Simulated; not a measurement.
## Charge state −1 of V_O in Al2O3 (R-3c)

One charge state (−1) of a vacancy in Al2O3 (R-3c), run in a cell of 80 host atoms with 1 O taken out.

Program: an electronic-structure code. Level of theory: plane-wave PAW DFT, r2SCAN; relaxation and single points of a defect supercell at fixed charge in a uniform background. Results are calculated unless marked as measured.

## Step 1: Starting point

The cell holds 79 atoms: 32 Al and 47 O. Its edges and angles: a = 10.259 Å, b = 10.259 Å, c = 10.259 Å, α = 55.3°, β = 55.3°, γ = 55.3°. It derives from Al2O3 (space group R-3c). Nearest the centre at fractional (0.625, 0.278, 0.472): Al41 at 1.86 Å, Al2 at 1.86 Å, Al53 at 1.97 Å, Al52 at 1.97 Å, O16 at 2.53 Å, O79 at 2.53 Å, O57 at 2.62 Å, O18 at 2.62 Å. The cell carries charge −1.

Structure file:

```xyz
79
Lattice="4.7587 2.7475 8.6632 -4.7587 2.7475 8.6632 0.0000 -5.4949 8.6632" Properties=species:S:1:pos:R:3 pbc="T T T"
Al    0.0000    0.0000    8.4218
Al    0.0000    0.0000   11.0704
Al    0.0000    0.0000    1.9244
Al    0.0000    0.0000    4.5730
O     0.9215   -1.3737    5.4145
O     1.6504    0.1111    7.5803
O    -1.6504   -0.1111    5.4145
O     0.7290    1.4849    5.4145
O    -0.7290   -1.4849    7.5803
O    -0.9215    1.3737    7.5803
Al    0.0000   -2.7475   12.7534
Al    0.0000   -2.7475   15.4020
Al    0.0000   -2.7475    6.2560
Al    0.0000   -2.7475    8.9046
O     0.9215   -4.1212    9.7461
O     1.6504   -2.6363   11.9119
O    -1.6504   -2.8586    9.7461
O     0.7290   -1.2626    9.7461
O    -0.7290   -4.2323   11.9119
O    -0.9215   -1.3737   11.9119
Al   -2.3794    1.3737   12.7534
Al   -2.3794    1.3737   15.4020
Al   -2.3794    1.3737    6.2560
Al   -2.3794    1.3737    8.9046
O    -1.4579    0.0000    9.7461
O    -0.7290    1.4849   11.9119
O    -4.0298    1.2626    9.7461
O    -1.6504    2.8586    9.7461
O    -3.1083   -0.1111   11.9119
O    -3.3008    2.7475   11.9119
Al   -2.3794   -1.3737   17.0850
Al   -2.3794   -1.3737   19.7336
Al   -2.3794   -1.3737   10.5876
Al   -2.3794   -1.3737   13.2362
O    -1.4579   -2.7475   14.0777
O    -0.7290   -1.2626   16.2435
O    -4.0298   -1.4849   14.0777
O    -1.6504    0.1111   14.0777
O    -3.1083   -2.8586   16.2435
O    -3.3008    0.0000   16.2435
Al    2.3794    1.3737   12.7534
Al    2.3794    1.3737   15.4020
Al    2.3794    1.3737    6.2560
Al    2.3794    1.3737    8.9046
O     3.3008    0.0000    9.7461
O     4.0298    1.4849   11.9119
O     0.7290    1.2626    9.7461
O     3.1083    2.8586    9.7461
O     1.4579    2.7475   11.9119
Al    2.3794   -1.3737   17.0850
Al    2.3794   -1.3737   19.7336
Al    2.3794   -1.3737   10.5876
Al    2.3794   -1.3737   13.2362
O     3.3008   -2.7475   14.0777
O     4.0298   -1.2626   16.2435
O     0.7290   -1.4849   14.0777
O     3.1083    0.1111   14.0777
O     1.6504   -2.8586   16.2435
O     1.4579    0.0000   16.2435
Al    0.0000    2.7475   17.0850
Al    0.0000    2.7475   19.7336
Al    0.0000    2.7475   10.5876
Al    0.0000    2.7475   13.2362
O     0.9215    1.3737   14.0777
O     1.6504    2.8586   16.2435
O    -1.6504    2.6363   14.0777
O     0.7290    4.2323   14.0777
O    -0.7290    1.2626   16.2435
O    -0.9215    4.1212   16.2435
Al    0.0000    0.0000   21.4166
Al    0.0000    0.0000   24.0652
Al    0.0000    0.0000   14.9192
Al    0.0000    0.0000   17.5678
O     0.9215   -1.3737   18.4093
O     1.6504    0.1111   20.5751
O    -1.6504   -0.1111   18.4093
O     0.7290    1.4849   18.4093
O    -0.7290   -1.4849   20.5751
O    -0.9215    1.3737   20.5751
```

The host's dielectric constants go in as inputs: (3.28, 3.28, 3.25) for the electrons alone, (9.55, 9.55, 11.60) with the ions, computed on the host (DFPT, PBEsol).

The cell's shortest repeat is 9.5 Å.

Spin is on, and the cell's moment is fixed at 1 μB.

## Step 2: Geometry, r2SCAN

Each atom starts 0.05 Å or so off its site in a random direction: a symmetric start keeps its symmetry, and would miss off-centre moves and Jahn–Teller distortions. Forces are taken at one point at (¼, ¼, ¼). The cell holds 1 electron more than the neutral one, with a uniform background that keeps it neutral on the whole. The electron count is odd, so at least one spin is unpaired; this run locks the moment at 1 μB.

Contents of qm1_M1.relax/input.yaml:

```yaml
crystal:
  lattice:
    - [2.37936662, 1.37372796, 4.3315957]
    - [-2.37936662, 1.37372796, 4.3315957]
    - [0.0, -2.74745592, 4.3315957]
  atoms:
    - { symbol: Al, position: [0.6480888, 0.6480888, 0.6480888] }
    - { symbol: Al, position: [0.8519112, 0.8519112, 0.8519112] }
    - { symbol: Al, position: [0.1480888, 0.1480888, 0.1480888] }
    - { symbol: Al, position: [0.3519112, 0.3519112, 0.3519112] }
    - { symbol: O, position: [0.44363392, 0.05636608, 0.75] }
    - { symbol: O, position: [0.94363392, 0.25, 0.55636608] }
    - { symbol: O, position: [0.05636608, 0.75, 0.44363392] }
    - { symbol: O, position: [0.75, 0.44363392, 0.05636608] }
    - { symbol: O, position: [0.25, 0.55636608, 0.94363392] }
    - { symbol: O, position: [0.55636608, 0.94363392, 0.25] }
  supercell: [2, 2, 2]
  defects: [{ vacancy: 48 }]
total_charge: -1
basis:
  ecutwfc: 500
  xc_grid: 2
hamiltonian:
  xc: r2scan
kpoints:
  mp_grid: { grid: [1, 1, 1], shift: [0.25, 0.25, 0.25] }
magnetization:
  spin_polarized: true
  initial_magnetization: 1
  spin_locking: { lock_magnetization: hard }
scf:
  occupations: { method: fixed }
  max_iter: 100
output:
  forces: true
  charged_corrections: { epsilon: [3.28, 3.28, 3.25], static_epsilon: [9.55, 9.55, 11.6] }
relax:
  f_tol: 0.02
  max_steps: 80
  random_displacement: { amplitude: 0.05, seed: 129 }
checkpoint:
  write: "../qm1_M1.relax.run"
  compress: false
  write_wavefunctions: true
  write_every: 100000
```

Launch:

```
$ dft run input.yaml --threads 4 --pin off --max-ram 6594MiB --backend cpu --events-out ev --progress --plain --runs-dir out
```

Numbers of over 12 decimals in the logs are rounded to 6 here.

What it wrote:

```text
[... repeated set-up lines and file paths are left out, and long positions are rounded to six places ...]
Warning: This run holds its total moment fixed (magnetization.spin_locking.lock_magnetization: hard) and mixes its density by anderson or broyden (scf.mixing.algorithm, typed or taken by auto). [...]
Engine: dft, aarch64-unknown-linux-gnu
Pseudopotentials: kind: paw
Pseudopotential: Al, paw, valence charge 3, recommended cutoff 500 eV (meta_gga), Al.paw
Pseudopotential: O, paw, valence charge 6, recommended cutoff 500 eV (meta_gga), O.paw
Functional definition: r2SCAN
  parameter k0 = 0.174
  parameter k1 = 0.065
  parameter a1 = 4.9479
  exchange = r2scan_x(k0 = k0, k1 = k1, a1 = a1)
  correlation = r2scan_c
Crystal: 79 atoms, lattice volume = 679.597 Å³
Basis set: ecut = 500 eV, 17281 PW (Γ), exchange–correlation on 150×150×150 points (8 copies of the dense FFT grid, shifted against one another)
Bands: 269, of which v1, the nominal top of the filled ones, is band 190 counted from 1 (189 counted from 0)
Symmetry: 1 space group operations
k-points: 1
Non-local potential: Al, projectors of the file, l = 0: 2, l = 1: 2, l = 2: 1
Non-local potential: O, projectors of the file, l = 0: 2, l = 1: 2, l = 2: 1
PAW form: soft (Blöchl's): semilocal exchange-correlation on the pseudo side does not see the compensation charge
PAW frozen core: Al, regenerated for the run's functional (the file was generated under x = pbe(κ = 0.804, μ = 0.219515), c = pbe(β = 0.066725))
PAW frozen core: O, regenerated for the run's functional (the file was generated under x = pbe(κ = 0.804, μ = 0.219515), c = pbe(β = 0.066725))
PAW one-centre angular grid: Al, 302 points (default); XC on 160 Gauss nodes
PAW one-centre angular grid: O, 302 points (default); XC on 160 Gauss nodes
Initial density: superposition of atomic densities (chi_scale 0.1, normalization cell, long waves kept (reshape's long-wave potential 0.22 eV rms))
Starting moments: Σ|m| = 1 μB on 79 of 79 sites
Initial wavefunctions: pseudopotential atomic-orbital guess
Functional: x = r2scan, c = r2scan; τ floored in thin density (d = 2e-4 eV/Å³)
SCF iter   1: F=—  HF=-44147.876165 eV  |F-HF|=—  |Δ(HF+E_count)|=         —  Δρ=6.08e-2 (↑6.01e-2 ↓6.08e-2)  dr2=9.73e1  dr2_τ=3.50e0  dr2_m=1.10e-2  M=1.000 μB ∫|m|=1.002 μB  β_m=1.20  ethr=3.10e-3  ⟨swp⟩=4.0  Hψ=1660  notcnv=0  defer=152
preconditioner: auto → Resta (q_TF=auto, 2.475 Å⁻¹)  ε∞=3.0  [insulator: Δε(μ)=0.431 eV  Ē_g=19.571 eV  n_scr=174 (ndim 8)  ℏωp=27.6 eV  f_vac=0.000  ε∞_Penn≈3.0]
spin=Collinear: Resta preconditioning applied to the charge; magnetization (m = ρ↑ − ρ↓) channel mixes plain (no charge-response kernel on spin).
SCF iter   2: F=—  HF=-44135.356240 eV  |F-HF|=—  |Δ(HF+E_count)|=    1.25e1  Δρ=3.22e-2 (↑3.22e-2 ↓3.18e-2)  dr2=2.88e1  dr2_τ=3.03e-1  dr2_m=2.11e-2  M=1.000 μB ∫|m|=1.060 μB  β_m=1.20  ethr=3.10e-3  ⟨swp⟩=3.0  Hψ=942  notcnv=0  defer=155  κ⁻¹=1.0e0(r=1)
SCF iter   3: F=—  HF=-44134.772060 eV  |F-HF|=—  |Δ(HF+E_count)|=   5.84e-1  Δρ=1.75e-2 (↑1.72e-2 ↓1.75e-2)  dr2=5.20e0  dr2_τ=8.71e-2  dr2_m=2.65e-3  M=1.000 μB ∫|m|=1.166 μB  β_m=1.20  ethr=3.10e-3  ⟨swp⟩=3.0  Hψ=776  notcnv=0  defer=154  κ⁻¹=6.8e-2(r=2)
SCF iter   4: F=—  HF=-44134.729357 eV  |F-HF|=—  |Δ(HF+E_count)|=   4.27e-2  Δρ=1.05e-2 (↑1.03e-2 ↓1.05e-2)  dr2=1.21e0  dr2_τ=3.75e-2  dr2_m=1.40e-2  M=1.000 μB ∫|m|=1.166 μB  β_m=1.20  ethr=1.37e-3  ⟨swp⟩=2.0  Hψ=564  notcnv=0  defer=152  κ⁻¹=2.0e-2(r=3)
SCF iter   5: F=—  HF=-44134.957897 eV  |F-HF|=—  |Δ(HF+E_count)|=   2.29e-1  Δρ=5.47e-3 (↑5.47e-3 ↓4.80e-3)  dr2=6.72e-1  dr2_τ=8.33e-3  dr2_m=8.32e-3  M=1.000 μB ∫|m|=1.087 μB  β_m=1.20  ethr=3.20e-4  ⟨swp⟩=3.0  Hψ=891  notcnv=0  defer=155  κ⁻¹=5.3e-4(r=4)
SCF iter   6: F=—  HF=-44134.822905 eV  |F-HF|=—  |Δ(HF+E_count)|=   1.35e-1  Δρ=3.35e-3 (↑3.35e-3 ↓3.25e-3)  dr2=1.08e-1  dr2_τ=4.48e-3  dr2_m=1.17e-2  M=1.000 μB ∫|m|=1.046 μB  β_m=1.20  ethr=1.77e-4  ⟨swp⟩=4.0  Hψ=688  notcnv=0  defer=155  κ⁻¹=3.1e-4(r=5)
SCF iter   7: F=—  HF=-44134.892897 eV  |F-HF|=—  |Δ(HF+E_count)|=   7.00e-2  Δρ=1.55e-3 (↑1.55e-3 ↓1.04e-3)  dr2=6.06e-2  dr2_τ=5.90e-4  dr2_m=3.38e-3  M=1.000 μB ∫|m|=1.032 μB  β_m=1.20  ethr=2.85e-5  ⟨swp⟩=4.0  Hψ=847  notcnv=0  defer=155  κ⁻¹=2.8e-4(r=6)
SCF iter   8: F=—  HF=-44134.901404 eV  |F-HF|=—  |Δ(HF+E_count)|=   8.51e-3  Δρ=4.23e-4 (↑4.23e-4 ↓4.22e-4)  dr2=2.46e-3  dr2_τ=1.05e-4  dr2_m=6.38e-5  M=1.000 μB ∫|m|=1.046 μB  β_m=1.20  ethr=1.60e-5  ⟨swp⟩=4.5  Hψ=686  notcnv=0  defer=155  κ⁻¹=4.2e-5(r=7)
SCF iter   9: F=—  HF=-44134.902076 eV  |F-HF|=—  |Δ(HF+E_count)|=   6.71e-4  Δρ=3.10e-4 (↑3.10e-4 ↓2.72e-4)  dr2=1.13e-3  dr2_τ=4.03e-5  dr2_m=2.98e-5  M=1.000 μB ∫|m|=1.050 μB  β_m=1.20  ethr=6.49e-7  ⟨swp⟩=3.0  Hψ=847  notcnv=0  defer=155  κ⁻¹=6.4e-6(r=8)
SCF iter  10: F=—  HF=-44134.902331 eV  |F-HF|=—  |Δ(HF+E_count)|=   2.56e-4  Δρ=1.02e-4 (↑1.02e-4 ↓1.01e-4)  dr2=1.96e-4  dr2_τ=4.65e-6  dr2_m=4.78e-6  M=1.000 μB ∫|m|=1.048 μB  β_m=1.20  ethr=2.98e-7  ⟨swp⟩=3.0  Hψ=679  notcnv=0  defer=155  κ⁻¹=6.0e-6(r=8)
SCF iter  11: F=—  HF=-44134.902374 eV  |F-HF|=—  |Δ(HF+E_count)|=   4.32e-5  Δρ=2.42e-5 (↑2.42e-5 ↓2.42e-5)  dr2=1.27e-5  dr2_τ=2.34e-7  dr2_m=3.59e-7  M=1.000 μB ∫|m|=1.048 μB  β_m=1.20  ethr=5.18e-8  ⟨swp⟩=2.5  Hψ=686  notcnv=0  defer=155  κ⁻¹=3.5e-6(r=8)
SCF iter  12: F=—  HF=-44134.902374 eV  |F-HF|=—  |Δ(HF+E_count)|=   1.57e-7  Δρ=1.78e-5 (↑1.78e-5 ↓1.52e-5)  dr2=5.90e-6  dr2_τ=1.26e-7  dr2_m=1.15e-7  M=1.000 μB ∫|m|=1.048 μB  β_m=1.20  ethr=2.64e-9  ⟨swp⟩=4.0  Hψ=1209  notcnv=0  κ⁻¹=2.0e-6(r=8)
SCF iter  13: F=-44134.902373 eV  HF=-44134.902373 eV  |F-HF|=9.17e-8  |Δ(HF+E_count)|=   1.04e-6  Δρ=7.16e-6 (↑7.16e-6 ↓6.36e-6)  dr2=7.17e-7  dr2_τ=2.59e-8  dr2_m=2.02e-8  M=1.000 μB ∫|m|=1.048 μB  ethr=1.56e-9  ⟨swp⟩=4.0  Hψ=1163  notcnv=0
SCF 1 converged in 13 iterations: F = -44134.902373 eV  dr2 = 7.17e-7
  greatest PAW one-centre occupation: 0.875 electrons in one spin orbital (limit 2), on the O atom at site 56 (counted from 0), in its partial waves of l = 0
relax step   1: F+E_penalty+E_count = -44134.90237310 eV  Δ(F+E_penalty+E_count) = +0.000e0 eV  max|allowed force component| = 1.819e0 eV/Å  Δτ_max = 0.0000 Å  (13 SCF iters, dr2 threshold 1.00e-5 eV, accepted)
[... the SCF cycles and remarks between the steps are left out from here to the last step ...]
relax step   2: F+E_penalty+E_count = -44136.08905351 eV  Δ(F+E_penalty+E_count) = -1.187e0 eV  max|allowed force component| = 1.143e0 eV/Å  Δτ_max = 0.0645 Å  (10 SCF iters, dr2 threshold 1.00e-4 eV, accepted)
[...]
SCF iter   2: F=—  HF=-44137.108897 eV  |F-HF|=—  |Δ(HF+E_count)|=   6.07e-5  Δρ=8.41e-5 (↑8.41e-5 ↓7.05e-5)  dr2=1.65e-4  dr2_τ=8.33e-7  dr2_m=1.22e-6  M=1.000 μB ∫|m|=1.145 μB  β_m=1.20  ethr=6.76e-8  ⟨swp⟩=2.5  Hψ=854  notcnv=0  defer=154  κ⁻¹=1.0e0(r=1)
SCF iter   3: F=—  HF=-44137.108875 eV  |F-HF|=—  |Δ(HF+E_count)|=   2.23e-5  Δρ=4.57e-5 (↑4.43e-5 ↓4.57e-5)  dr2=5.56e-5  dr2_τ=3.68e-7  dr2_m=7.52e-8  M=1.000 μB ∫|m|=1.145 μB  β_m=1.20  ethr=4.36e-8  ⟨swp⟩=2.5  Hψ=659  notcnv=0  defer=150  κ⁻¹=6.4e-2(r=2)
SCF iter   4: F=—  HF=-44137.108893 eV  |F-HF|=—  |Δ(HF+E_count)|=   1.76e-5  Δρ=2.20e-5 (↑1.48e-5 ↓2.20e-5)  dr2=5.76e-6  dr2_τ=6.66e-8  dr2_m=4.42e-7  M=1.000 μB ∫|m|=1.145 μB  β_m=1.20  ethr=1.47e-8  ⟨swp⟩=2.0  Hψ=675  notcnv=0  defer=150  κ⁻¹=4.5e-3(r=3)
SCF iter   5: F=—  HF=-44137.108899 eV  |F-HF|=—  |Δ(HF+E_count)|=   6.50e-6  Δρ=5.89e-6 (↑5.81e-6 ↓5.89e-6)  dr2=6.70e-7  dr2_τ=1.11e-8  dr2_m=9.69e-9  M=1.000 μB ∫|m|=1.145 μB  β_m=1.20  ethr=1.52e-9  ⟨swp⟩=3.0  Hψ=759  notcnv=0  defer=150  κ⁻¹=6.1e-4(r=4)
SCF iter   6: F=—  HF=-44137.108899 eV  |F-HF|=—  |Δ(HF+E_count)|=   1.05e-7  Δρ=3.47e-6 (↑3.35e-6 ↓3.47e-6)  dr2=2.36e-7  dr2_τ=3.38e-9  dr2_m=2.26e-9  M=1.000 μB ∫|m|=1.145 μB  β_m=1.20  ethr=1.77e-10  ⟨swp⟩=2.5  Hψ=666  notcnv=0  defer=150  κ⁻¹=2.0e-4(r=5)
SCF iter   7: F=—  HF=-44137.108899 eV  |F-HF|=—  |Δ(HF+E_count)|=   9.04e-8  Δρ=1.34e-6 (↑1.34e-6 ↓1.23e-6)  dr2=2.90e-8  dr2_τ=5.48e-10  dr2_m=5.67e-10  M=1.000 μB ∫|m|=1.145 μB  β_m=1.20  ethr=2.64e-11  ⟨swp⟩=4.0  Hψ=1215  notcnv=0  κ⁻¹=3.2e-5(r=6)
SCF iter   8: F=-44137.108899 eV  HF=-44137.108899 eV  |F-HF|=1.44e-9  |Δ(HF+E_count)|=   1.77e-8  Δρ=4.80e-7 (↑4.77e-7 ↓4.80e-7)  dr2=3.54e-9  dr2_τ=7.82e-11  dr2_m=3.50e-11  M=1.000 μB ∫|m|=1.145 μB  ethr=7.66e-12  ⟨swp⟩=3.0  Hψ=1040  notcnv=0
SCF 9 converged in 8 iterations: F = -44137.108899 eV  dr2 = 3.54e-9
relax step   9: F+E_penalty+E_count = -44137.10889928 eV  Δ(F+E_penalty+E_count) = -1.691e-4 eV  max|allowed force component| = 8.522e-3 eV/Å  Δτ_max = 0.0054 Å  (8 SCF iters, accepted)
NSCF: frozen V_eff on 1 k-points
the band table was solved once a step of the walk had ended and its energy, with any forces and stress, was formed, with the checks that follow a solve (2828 applications of the Hamiltonian). They found nothing against the state; [...]
iter 1 solved again at ethr=1.00e-12 eV; its pass at ethr=3.10e-3 eV (dr2=3.49e-9 eV) is discarded
SCF iter   1: F=—  HF=-44137.108899 eV  |F-HF|=—  |Δ(HF+E_count)|=         —  Δρ=4.79e-7 (↑4.75e-7 ↓4.79e-7)  dr2=3.50e-9  dr2_τ=7.84e-11  dr2_m=3.48e-11  M=1.000 μB ∫|m|=1.145 μB  β_m=1.20  ethr=1.00e-12  ⟨swp⟩=2.0  Hψ=1852  notcnv=0
SCF iter   2: F=-44137.108899 eV  HF=-44137.108899 eV  |F-HF|=9.90e-10  |Δ(HF+E_count)|=  8.66e-10  Δρ=3.40e-7 (↑3.38e-7 ↓3.40e-7)  dr2=1.84e-9  dr2_τ=3.74e-11  dr2_m=1.87e-12  M=1.000 μB ∫|m|=1.145 μB  ethr=1.00e-12  ⟨swp⟩=2.0  Hψ=828  notcnv=0
SCF 10 converged in 2 iterations: F = -44137.108899 eV  dr2 = 1.84e-9
NSCF: frozen V_eff on 1 k-points
the band table was solved once a step of the walk had ended and its energy, with any forces and stress, was formed, with the checks that follow a solve (1818 applications of the Hamiltonian). They found nothing against the state; [...]
SCF converged after 2 iterations
Stability not checked: this state was not tested for a lower state beside it, because the mixer in use, unlike msr1, does not test its closes by its own steps (another_mixer; see scf.mixing.algorithm and scf.lower_state_search)
Magnetization: 1.0000 μB (190.0000 up, 189.0000 down)
Absolute magnetization: 1.1525 μB (∫|ρ↑−ρ↓|, with the PAW one-centre terms)
Spin contamination: 0.0146 ħ² per cell (⟨S²⟩ above its minimum at these occupations)
Per-site moments (μB) at R_I (Å): [(0.000223334, 0.759035), (0.051647, 0.782448), (0.000375296, 0.764102), [... 76 left out ...]
Free energy (F): -44137.108899 eV
Harris-Foulkes:  -44137.108899 eV  (|F-HF|=9.90e-10)
Internal energy: -44137.108899 eV  (E = F + TS)
E sigma→0 (E₀):  -44137.108899 eV
Fermi energy:    13.644470 (↑ 13.644470, ↓ 10.095134) eV
--- Per-component energies (eV) ---
  E_band       = 253.490798
  E_kinetic    = 9380.116741
  E_local      = -15978.910195  (includes V_loc(G=0)·N_el)
  E_nonlocal   = 2505.566015
  E_hartree    = 6001.748588
  E_xc         = -4745.575684
  E_vxc        = -6136.702999  (∫ρ·V_xc dr)
  E_paw        = -22694.919839  (= ΣΔE_a)
  E_vpaw       = -1891.490167  (= ΣTr[D̂ρ^β])
  E_aug_tail   = 0.048520  (compensation charges beyond the density's cutoff)
  E_vtau       = 371.365699  (kinetic-family band-sum trace: ∫τ·v_τ [+ j·A + Jᵃ·Aᵃ] dr)
  E_ewald      = -18601.758366
  E_core_change = -3.424680  (= ΣΔE_core)
  E_smearing   = -0.000000  (= −TS)
  E_closure    = -0.000000  (closes the sum)
  E_deformation_potential = -18.582226  (in the stress; not in F)
  Σ components = -44137.108899   (vs F -44137.108899, Δ=0.00e0)
--- Forces (eV/Å), atoms counted from 1 ---
  atom   1  Al     0.00077887    -0.00154305     0.00197756
  atom   2  Al     0.00205426    -0.00579984    -0.00222939
  [... 13 atoms left out ...]
  atom  16  O      0.00272427    -0.00820284     0.00286461
  [... 1 atom left out ...]
  atom  18  O      0.00130579    -0.00160229    -0.00850559
  [... 22 atoms left out ...]
  atom  41  Al     0.00335158    -0.00199244     0.00007273
  [... 3 atoms left out ...]
  atom  45  O      0.00235227    -0.00338572    -0.00394175
  [... 6 atoms left out ...]
  atom  52  Al    -0.00490954     0.00011278     0.00023067
  atom  53  Al    -0.00045478     0.00250389    -0.00083561
  [... 2 atoms left out ...]
  atom  56  O     -0.00431851    -0.00337788     0.00108230
  atom  57  O      0.00623729    -0.00227370     0.00344169
  [... 21 atoms left out ...]
  atom  79  O     -0.00174056     0.00186591     0.00250477
  max |Σ_I F_I| component: 6.23e-4 eV/Å
--- Charged-cell corrections in eV (Makov–Payne, q = -1.000 e, ε = [9.550, 9.550, 11.600]) ---
  F (periodic)     = -44137.108899  (uncorrected; the corrections below are reported, never added to it)
  E_corr1          = +0.232121  (monopole, q²α_M/2ε̄L, of the cell on which ε is isotropic)
  F Makov-Payne    = -44136.876778  (F + E_corr1; no measured alignment; for a localised charge, not one spread in a band: unchecked)
  no potential alignment in this run, which stands beside a crystal: run the host's input off dft write-host-input, and read the two finished runs by dft place-levels (neither reads a slab, a wire or a sheet, whose cell leaves a vacuum)
--- Band table (eV) ---
  k-point 0 ↑: bands = ["-12.8929", "-12.3798", "-11.9652", "-11.9520", [... 261 left out ...] "21.5182", "21.5337", "21.6546", "21.6772"]
  k-point 0 ↓: bands = ["-12.8865", "-12.3741", "-11.9586", "-11.9500", [... 261 left out ...] "21.5359", "21.5674", "21.6846", "21.7098"]
--- Relaxed structure (9 steps of the walk, 9 accepted, 0 SCFs on fresh bases) ---
  F+E_penalty+E_count = -44137.10889928 eV   max|allowed force component| = 8.522e-3 eV/Å
  atoms:
    - { symbol: Al, position: [0.322902, 0.322822, 0.326646] }
    - { symbol: Al, position: [0.436232, 0.414507, 0.430674] }
    [... 13 atoms left out ...]
    - { symbol: O, position: [0.471840, 0.126404, 0.777225] }
    [... 1 atom left out ...]
    - { symbol: O, position: [0.363512, 0.213829, 0.530526] }
    [... 22 atoms left out ...]
    - { symbol: Al, position: [0.812604, 0.318867, 0.336086] }
    [... 3 atoms left out ...]
    - { symbol: O, position: [0.722375, 0.028257, 0.373478] }
    [... 6 atoms left out ...]
    - { symbol: Al, position: [0.566090, 0.087021, 0.568490] }
    - { symbol: Al, position: [0.683946, 0.181177, 0.663202] }
    [... 2 atoms left out ...]
    - { symbol: O, position: [0.527341, 0.376387, 0.721770] }
    - { symbol: O, position: [0.886380, 0.219309, 0.536350] }
    [... 21 atoms left out ...]
    - { symbol: O, position: [0.777983, 0.972168, 0.623775] }
```

Elapsed: 4.9 min, on 4 threads of Arm Neoverse V2, shared host; peak memory 3 GiB; 19 min of CPU time.

[end of part 1 of 2]

[Logs are printed without paths, hosts, clocks, repeated set-up lines and the standing remarks that a program may print on its own settings, such as how far it seeks lower states.]

[Hosts, paths, dates, database ids (printed as entryN), source tags and the programs' standing remarks are cut or masked in the printed files.]

[A defect's name tells the site on which it was built; relaxed atoms can leave that site.]

[For some hosts the program warned that the k-mesh of the response run may be too coarse for force constants and the static dielectric constant; such warnings are not shown here.]
